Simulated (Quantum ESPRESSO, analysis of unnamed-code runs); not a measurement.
# AlN (P6_3mc):V_N, the line between charges +1/0 (Quantum ESPRESSO)

How strongly does a change of charge (+1/0) at V_N couple to the lattice of AlN (P6_3mc)? Model: a cell of 72 host atoms with 1 N taken out.

Calculated with Quantum ESPRESSO 7.5; Quantum ESPRESSO plane-wave DFT, PBE, JTH 2.0 PBE potentials; two charge states of a defect supercell and the line between their minima.

**1. The starting structure**

The cell holds 71 atoms: 36 Al and 35 N. Its edges and angles: a = 9.343 Å, b = 9.343 Å, c = 9.974 Å, α = 90.0°, β = 90.0°, γ = 120.0°. It derives from AlN. Nearest the centre at fractional (0.556, 0.444, 0.440): Al57 at 1.88 Å, Al26 at 1.91 Å, Al34 at 1.99 Å, Al33 at 2.03 Å, N59 at 3.04 Å, N39 at 3.07 Å, N28 at 3.07 Å, N32 at 3.08 Å. The cell carries charge +1.

The host's cell was relaxed beforehand at this level; the supercell's shortest repeat is 9.3 Å, and it is sampled at the zone centre.

**2. Relaxation at charge +1**

Each charge is relaxed from slightly displaced atoms, without symmetry and at a held total moment; a net charge is offset by a uniform background.

Contents of pw.in:

```
&CONTROL
  calculation = 'relax'
  prefix = 'pwscf'
  outdir = './tmp'
  pseudo_dir = './pseudo'
  tprnfor = .true.
  disk_io = 'low'
  nstep = 90
  forc_conv_thr = 0.00047
  etot_conv_thr = 0.0001
/
&SYSTEM
  ibrav = 0
  nat = 71
  ntyp = 2
  ecutwfc = 40
  ecutrho = 240
  nbnd = 149
  occupations = 'smearing'
  smearing = 'fd'
  degauss = 0.00073499
  tot_charge = 1
  nosym = .true.
/
&ELECTRONS
  conv_thr = 7d-08
  electron_maxstep = 100
  mixing_beta = 0.5
/
&IONS
  ion_dynamics = 'bfgs'
/
ATOMIC_SPECIES
Al    26.9815 Al.GGA_PBE-JTH.UPF
N     14.0070 N.GGA_PBE-JTH.UPF
CELL_PARAMETERS angstrom
   9.3429590223   -0.0000000008    0.0000000000
  -4.6714796612    8.0912399429    0.0000000000
   0.0000000000    0.0000000000    9.9740317763
ATOMIC_POSITIONS crystal
Al     0.2225011141    0.1116649414    0.2491362005
Al     0.1092598290    0.2213793288    0.4980571353
N      0.2235610667    0.1135956771    0.4397112901
N      0.1105689941    0.2231303203    0.1909882464
Al     0.2215289873    0.1093861555    0.7495044859
[... 2 atom lines left out ...]
N      0.1095588421    0.2198725591    0.6908594780
Al     0.2223006136    0.4440979001    0.2457635094
[... 1 atom line left out ...]
N      0.2193227670    0.4435587572    0.4389799220
[... 1 atom line left out ...]
Al     0.2229897763    0.4460839755    0.7486707981
[... 11 atom lines left out ...]
Al     0.5547217654    0.1109307540    0.2514389095
Al     0.4484620715    0.2191891893    0.4967769616
N      0.5565660739    0.1139355153    0.4398078131
N      0.4442837132    0.2228758730    0.1902698948
Al     0.5542061589    0.1090457891    0.7495311507
[... 2 atom lines left out ...]
N      0.4461286136    0.2222122133    0.6913288740
Al     0.5467997325    0.4476579191    0.2368539817
Al     0.4266948304    0.5527332740    0.4927814481
N      0.4467885567    0.5597170140    0.1892006891
Al     0.5547442181    0.4448252328    0.7502899232
[... 2 atom lines left out ...]
N      0.4435236642    0.5536006932    0.6908422955
Al     0.5550791549    0.7795798491    0.2498383495
[... 1 atom line left out ...]
N      0.5512994671    0.7756803093    0.4409971988
[... 1 atom line left out ...]
Al     0.5559867753    0.7762103463    0.7507200068
[... 4 atom lines left out ...]
Al     0.7755882646    0.2198535039    0.5014389912
[... 1 atom line left out ...]
N      0.7763601069    0.2216165957    0.1896089876
[... 4 atom lines left out ...]
Al     0.8862417988    0.4411797654    0.2506537381
Al     0.7779206895    0.5562177714    0.4938914516
N      0.8891191501    0.4434446633    0.4402366092
N      0.7748712381    0.5533010763    0.1924600356
Al     0.8883451068    0.4449851769    0.7494976603
[... 2 atom lines left out ...]
N      0.7802974305    0.5568171265    0.6910269167
Al     0.8867030973    0.7752158046    0.2509764811
Al     0.7791989684    0.8886280368    0.5003634199
N      0.8909139352    0.7793186736    0.4418371957
[... 4 atom lines left out ...]
N      0.7785362272    0.8904456245    0.6879794064
K_POINTS gamma
```

Started as:

```console
OMP_NUM_THREADS=1 mpirun -n 4 pw.x -in pw.in > pw.out
```

What it wrote:

```text
[shortened: banners, details of potentials and solvers, and blank lines are left out]
     file Al.GGA_PBE-JTH.UPF: wavefunction(s)  3S 0S 3P 0P renormalized
     file N.GGA_PBE-JTH.UPF: wavefunction(s)  0S 0P renormalized
     gamma-point specific algorithms are used
     bravais-lattice index     =            0
     lattice parameter (alat)  =      17.6556  a.u.
     unit-cell volume          =    5088.2316 (a.u.)^3
     number of atoms/cell      =           71
     number of atomic types    =            2
     number of electrons       =       282.00
     number of Kohn-Sham states=          149
     kinetic-energy cutoff     =      40.0000  Ry
     charge density cutoff     =     240.0000  Ry
     scf convergence threshold =      7.0E-08
     mixing beta               =       0.5000
     number of iterations used =            8  plain     mixing
     energy convergence thresh.=      1.0E-04
     force convergence thresh. =      4.7E-04
     Exchange-correlation= SLA PW PBX PBC
                           (   1   4   3   4   0   0   0)
     nstep                     =           90
     crystal axes: (cart. coord. in units of alat)
               a(1) = (   1.000000  -0.000000   0.000000 )
               a(2) = (  -0.500000   0.866025   0.000000 )
               a(3) = (   0.000000   0.000000   1.067545 )
     PseudoPot. # 1 for Al read from file:
     Al.GGA_PBE-JTH.UPF
     Pseudo is Projector augmented-wave + core cor, Zval =  3.0
     Shape of augmentation charge: SINC**2
     PseudoPot. # 2 for N  read from file:
     N.GGA_PBE-JTH.UPF
     Pseudo is Projector augmented-wave + core cor, Zval =  5.0
     Shape of augmentation charge: SINC**2
     atomic species   valence    mass     pseudopotential
     Al                3.00    26.98150     Al( 1.00)
     N                 5.00    14.00700     N ( 1.00)
     No symmetry found
     site n.     atom                  positions (alat units)
         1        Al     tau(   1) = (   0.1666686   0.0967047   0.2659642  )
         2        Al     tau(   2) = (  -0.0014298   0.1917201   0.5316985  )
         3        N      tau(   3) = (   0.1667632   0.0983767   0.4694117  )
         4        N      tau(   4) = (  -0.0009962   0.1932365   0.2038886  )
[...]
number of k points=     1  Fermi-Dirac smearing, width (Ry)=  0.0007
                       cart. coord. in units 2pi/alat
        k(    1) = (   0.0000000   0.0000000   0.0000000), wk =   2.0000000
     Dense  grid:   159875 G-vectors     FFT dimensions: (  90,  90,  96)
     Smooth grid:    86933 G-vectors     FFT dimensions: (  72,  72,  75)
     Check: negative core charge=   -0.000014
     starting charge     282.9173, renormalised to     282.0000
     Checking if some PAW data can be deallocated...
     Self-consistent Calculation
     iteration #  1     ecut=    40.00 Ry     beta= 0.50
     total energy              =   -2411.43538292 Ry
     estimated scf accuracy    <      22.96747749 Ry
     iteration #  2     ecut=    40.00 Ry     beta= 0.50
     total energy              =   -2417.43278506 Ry
     estimated scf accuracy    <       3.44033377 Ry
     iteration #  3     ecut=    40.00 Ry     beta= 0.50
     total energy              =   -2417.31537950 Ry
     estimated scf accuracy    <       0.23373714 Ry
[...]
[... 74 further cycles ...]
[...]
estimated scf accuracy    <       0.00000025 Ry
     iteration #  4     ecut=    40.00 Ry     beta= 0.50
     total energy              =   -2417.11555949 Ry
     estimated scf accuracy    <       0.00000003 Ry
     iteration #  5     ecut=    40.00 Ry     beta= 0.50
     total energy              =   -2417.11555950 Ry
     estimated scf accuracy    <          5.9E-09 Ry
     iteration #  6     ecut=    40.00 Ry     beta= 0.50
     End of self-consistent calculation
          k = 0.0000 0.0000 0.0000 ( 10846 PWs)   bands (ev):
    -8.0818  -7.2401  -7.2031  -6.9350  -6.9336  -6.8731  -6.8725  -6.8164
    -6.7633  -6.2939  -6.2927  -6.2886  -6.2640  -6.2629  -6.2514  -6.2507
    -6.1706  -6.1703  -6.1655  -6.1601  -6.0330  -5.8985  -5.7541  -5.6485
    -5.6476  -5.5739  -5.5734  -5.5355  -5.5271  -5.5180  -5.4780  -5.4772
[...]
the Fermi energy is     7.7235 ev
!    total energy              =   -2417.11555950 Ry
     total all-electron energy =     -2417.115559 Ry
     estimated scf accuracy    <          2.9E-10 Ry
     smearing contrib. (-TS)   =       0.00000000 Ry
     internal energy E=F+TS    =   -2417.11555950 Ry
     The total energy is F=E-TS. E is the sum of the following terms:
     one-electron contribution =     -42.94726857 Ry
     hartree contribution      =     210.37155151 Ry
     xc contribution           =    -282.68690357 Ry
     ewald contribution        =    -755.02575866 Ry
     one-center paw contrib.   =   -1546.82718022 Ry
     convergence has been achieved in   6 iterations
     Forces acting on atoms (cartesian axes, Ry/au):
     atom    1 type  1   force =    -0.00023679   -0.00052103    0.00014733
     atom    2 type  1   force =     0.00000229    0.00009564   -0.00008231
     atom    3 type  2   force =    -0.00000609    0.00001518   -0.00006418
     atom    4 type  2   force =     0.00020462    0.00004798   -0.00005558
[...]
Total force =     0.002791     Total SCF correction =     0.000040
     Energy error            =      1.7E-05 Ry
     Gradient error          =      5.5E-04 Ry/Bohr
     number of scf cycles    =  12
     number of bfgs steps    =  11
     energy             old  =   -2417.1155424225 Ry
     energy             new  =   -2417.1155594992 Ry
     CASE: energy            _new < energy            _old
     new trust radius        =       0.0022106021 bohr
     new conv_thr            =       0.0000000007 Ry
ATOMIC_POSITIONS (crystal)
Al               0.2204261027        0.1109613142        0.2480954397
Al               0.1093768464        0.2216550733        0.4996698737
N                0.2219461487        0.1124847008        0.4397778690
N                0.1103109306        0.2222448824        0.1900411613
[...]
Check: negative core charge=   -0.000014
     Self-consistent Calculation
     iteration #  1     ecut=    40.00 Ry     beta= 0.50
     total energy              =   -2417.11556954 Ry
     estimated scf accuracy    <       0.00000799 Ry
     iteration #  2     ecut=    40.00 Ry     beta= 0.50
     total energy              =   -2417.11557069 Ry
     estimated scf accuracy    <       0.00000080 Ry
     iteration #  3     ecut=    40.00 Ry     beta= 0.50
     total energy              =   -2417.11557088 Ry
     estimated scf accuracy    <       0.00000017 Ry
     iteration #  4     ecut=    40.00 Ry     beta= 0.50
     total energy              =   -2417.11557092 Ry
     estimated scf accuracy    <       0.00000002 Ry
     iteration #  5     ecut=    40.00 Ry     beta= 0.50
     total energy              =   -2417.11557092 Ry
     estimated scf accuracy    <          4.8E-09 Ry
     iteration #  6     ecut=    40.00 Ry     beta= 0.50
     End of self-consistent calculation
          k = 0.0000 0.0000 0.0000 ( 10846 PWs)   bands (ev):
    -8.0818  -7.2400  -7.2032  -6.9351  -6.9340  -6.8735  -6.8727  -6.8163
    -6.7630  -6.2935  -6.2929  -6.2885  -6.2643  -6.2632  -6.2519  -6.2510
    -6.1705  -6.1702  -6.1654  -6.1599  -6.0324  -5.8986  -5.7551  -5.6483
    -5.6479  -5.5737  -5.5733  -5.5350  -5.5270  -5.5180  -5.4781  -5.4773
[...]
the Fermi energy is     7.7232 ev
!    total energy              =   -2417.11557092 Ry
     total all-electron energy =     -2417.115571 Ry
     estimated scf accuracy    <          2.1E-10 Ry
     smearing contrib. (-TS)   =       0.00000000 Ry
     internal energy E=F+TS    =   -2417.11557092 Ry
     The total energy is F=E-TS. E is the sum of the following terms:
     one-electron contribution =     -42.94864131 Ry
     hartree contribution      =     210.37206550 Ry
     xc contribution           =    -282.68708313 Ry
     ewald contribution        =    -755.02471145 Ry
     one-center paw contrib.   =   -1546.82720054 Ry
     convergence has been achieved in   6 iterations
     Forces acting on atoms (cartesian axes, Ry/au):
     atom    1 type  1   force =    -0.00019211   -0.00023112    0.00008218
     atom    2 type  1   force =     0.00005548    0.00025422   -0.00003993
     atom    3 type  2   force =     0.00001904    0.00005347   -0.00006745
     atom    4 type  2   force =     0.00018919    0.00015077    0.00001940
[...]
Total force =     0.002211     Total SCF correction =     0.000031
     Energy error            =      1.1E-05 Ry
     Gradient error          =      4.1E-04 Ry/Bohr
     bfgs converged in  13 scf cycles and  12 bfgs steps
     (criteria: energy <  1.0E-04 Ry, force <  4.7E-04 Ry/Bohr)
     End of BFGS Geometry Optimization
     Final energy             =   -2417.1155709246 Ry
Begin final coordinates
ATOMIC_POSITIONS (crystal)
Al               0.2204261027        0.1109613142        0.2480954397
Al               0.1093768464        0.2216550733        0.4996698737
N                0.2219461487        0.1124847008        0.4397778690
N                0.1103109306        0.2222448824        0.1900411613
[...]
End final coordinates
   JOB DONE.
```

Wall time 3.1 min (4 MPI ranks of Arm Neoverse V2, shared host); peak memory 0.58 GiB; 12 min of CPU time.

Relaxation path:

| step | energy less that of the first step (eV) |
| --- | --- |
| 0 | 0.0000 |
| 1 | -0.7236 |
| 2 | -0.8400 |
| 3 | -0.8615 |
| 4 | -0.8768 |
| 5 | -0.8843 |
| 6 | -0.8888 |
| 7 | -0.8912 |
| 8 | -0.8924 |
| 9 | -0.8929 |
| 10 | -0.8932 |
| 11 | -0.8935 |
| 12 | -0.8936 |

The atoms that moved most (Å):

```
atom      dx      dy      dz  length
Al34   0.115   0.041   0.073   0.142
Al33   0.089  -0.025   0.029   0.097
Al57   0.026   0.012   0.063   0.069
Al26  -0.058  -0.012   0.034   0.068
  N7   0.027   0.021   0.028   0.044
 N35  -0.011  -0.033   0.026   0.044
Al64  -0.001   0.031  -0.029   0.042
Al69  -0.034  -0.021   0.008   0.041
```

Levels next to the filling edge at the end (bands from 1, the run's own zero):

```csv
spin,band,energy (eV),filled by count
both,137,6.550,yes
both,138,6.848,yes
both,139,6.848,yes
both,140,6.963,yes
both,141,7.029,yes
both,142,11.024,no
both,143,11.359,no
both,144,11.360,no
both,145,11.442,no
both,146,12.139,no
```

First to last step the energy falls by 0.894 eV; the largest move, 0.14 Å, is that of Al34.

**3. Relaxation at charge 0**

The state with one electron more starts from the ideal cell with other random displacements.

Contents of pw.in:

```
&CONTROL
  calculation = 'relax'
  prefix = 'pwscf'
  outdir = './tmp'
  pseudo_dir = './pseudo'
  tprnfor = .true.
  disk_io = 'low'
  nstep = 90
  forc_conv_thr = 0.00047
  etot_conv_thr = 0.0001
/
&SYSTEM
  ibrav = 0
  nat = 71
  ntyp = 2
  ecutwfc = 40
  ecutrho = 240
  nbnd = 150
  occupations = 'smearing'
  smearing = 'fd'
  degauss = 0.00073499
  nspin = 2
  starting_magnetization(1) = 0.1667
  starting_magnetization(2) = 0.1
  tot_magnetization = 1
  nosym = .true.
/
&ELECTRONS
  conv_thr = 7d-08
  electron_maxstep = 100
  mixing_beta = 0.3
/
&IONS
  ion_dynamics = 'bfgs'
/
ATOMIC_SPECIES
Al    26.9815 Al.GGA_PBE-JTH.UPF
N     14.0070 N.GGA_PBE-JTH.UPF
CELL_PARAMETERS angstrom
   9.3429590223   -0.0000000008    0.0000000000
  -4.6714796612    8.0912399429    0.0000000000
   0.0000000000    0.0000000000    9.9740317763
ATOMIC_POSITIONS crystal
Al     0.2190750286    0.1115918132    0.2496152301
Al     0.1107521953    0.2222936613    0.4982543439
[... 23 atom lines left out ...]
Al     0.4381823564    0.2186124833    0.4858873398
[... 5 atom lines left out ...]
N      0.4453205378    0.2223474524    0.6899308974
Al     0.5463428227    0.4438246846    0.2561179730
Al     0.4402401879    0.5534491807    0.4978864042
N      0.4431437886    0.5526023427    0.1900975053
[... 21 atom lines left out ...]
Al     0.7690732959    0.5566340864    0.4908941527
[... 13 atom lines left out ...]
N      0.7781969055    0.8865683362    0.6920640509
K_POINTS gamma
```

What it wrote:

```text
[shortened: banners, details of potentials and solvers, and blank lines are left out]
[banner, memory and clock lines left out]
     file Al.GGA_PBE-JTH.UPF: wavefunction(s)  3S 0S 3P 0P renormalized
     file N.GGA_PBE-JTH.UPF: wavefunction(s)  0S 0P renormalized
     gamma-point specific algorithms are used
     one sub-group per band group will be used
     bravais-lattice index     =            0
     lattice parameter (alat)  =      17.6556  a.u.
     unit-cell volume          =    5088.2316 (a.u.)^3
     number of atoms/cell      =           71
     number of atomic types    =            2
     number of electrons       =       283.00 (up: 142.00, down: 141.00)
     number of Kohn-Sham states=          150
     kinetic-energy cutoff     =      40.0000  Ry
     charge density cutoff     =     240.0000  Ry
     scf convergence threshold =      7.0E-08
     mixing beta               =       0.3000
     number of iterations used =            8  plain     mixing
     energy convergence thresh.=      1.0E-04
     force convergence thresh. =      4.7E-04
     Exchange-correlation= SLA PW PBX PBC
                           (   1   4   3   4   0   0   0)
     nstep                     =           90
     crystal axes: (cart. coord. in units of alat)
               a(1) = (   1.000000  -0.000000   0.000000 )
               a(2) = (  -0.500000   0.866025   0.000000 )
               a(3) = (   0.000000   0.000000   1.067545 )
     PseudoPot. # 1 for Al read from file:
     Al.GGA_PBE-JTH.UPF
     Pseudo is Projector augmented-wave + core cor, Zval =  3.0
     Shape of augmentation charge: SINC**2
     PseudoPot. # 2 for N  read from file:
[...]
number of bfgs steps    =  14
     energy             old  =   -2416.3324106791 Ry
     energy             new  =   -2416.3324244226 Ry
     CASE: energy            _new < energy            _old
     new trust radius        =       0.0016583311 bohr
[...]
ATOMIC_POSITIONS (crystal)
Al               0.2208356245        0.1093963092        0.2478113933
[...]
Self-consistent Calculation
     iteration #  1     ecut=    40.00 Ry     beta= 0.30
     total energy              =   -2416.33243239 Ry
     estimated scf accuracy    <       0.00000493 Ry
     total magnetization       =     1.00 Bohr mag/cell
[...]
iteration #  7     ecut=    40.00 Ry     beta= 0.30
[...]
k = 0.0000 0.0000 0.0000 ( 10846 PWs)   bands (ev):
    -8.0954  -7.2404  -7.2086  -6.9055  -6.9025  -6.8962  -6.8852  -6.8835
[...]
k = 0.0000 0.0000 0.0000 ( 10846 PWs)   bands (ev):
    -8.0857  -7.2260  -7.2031  -6.8924  -6.8904  -6.8863  -6.8838  -6.8772
[...]
the spin up/dw Fermi energies are    10.7183    7.7319 ev
!    total energy              =   -2416.33243265 Ry
[...]
estimated scf accuracy    <          2.1E-10 Ry
[...]
total magnetization       =     1.00 Bohr mag/cell
     absolute magnetization    =     1.11 Bohr mag/cell
     convergence has been achieved in   7 iterations
     Forces acting on atoms (cartesian axes, Ry/au):
     atom    1 type  1   force =     0.00000456   -0.00007991   -0.00005651
[...]
Total force =     0.001815     Total SCF correction =     0.000027
[...]
bfgs converged in  16 scf cycles and  15 bfgs steps
[...]
End of BFGS Geometry Optimization
     Final energy             =   -2416.3324326545 Ry
[...]
ATOMIC_POSITIONS (crystal)
Al               0.2208356245        0.1093963092        0.2478113933
```

The job ended after 8.9 min (4 MPI ranks; peak memory 0.73 GiB).

(Continued in part 2 of 2.)

[Logs are printed without paths, hosts, clocks, repeated set-up lines and the standing remarks that a program may print on its own settings, such as how far it seeks lower states.]

[Hosts, paths, dates, database ids (printed as entryN), source tags and the programs' standing remarks are cut or masked in the printed files.]
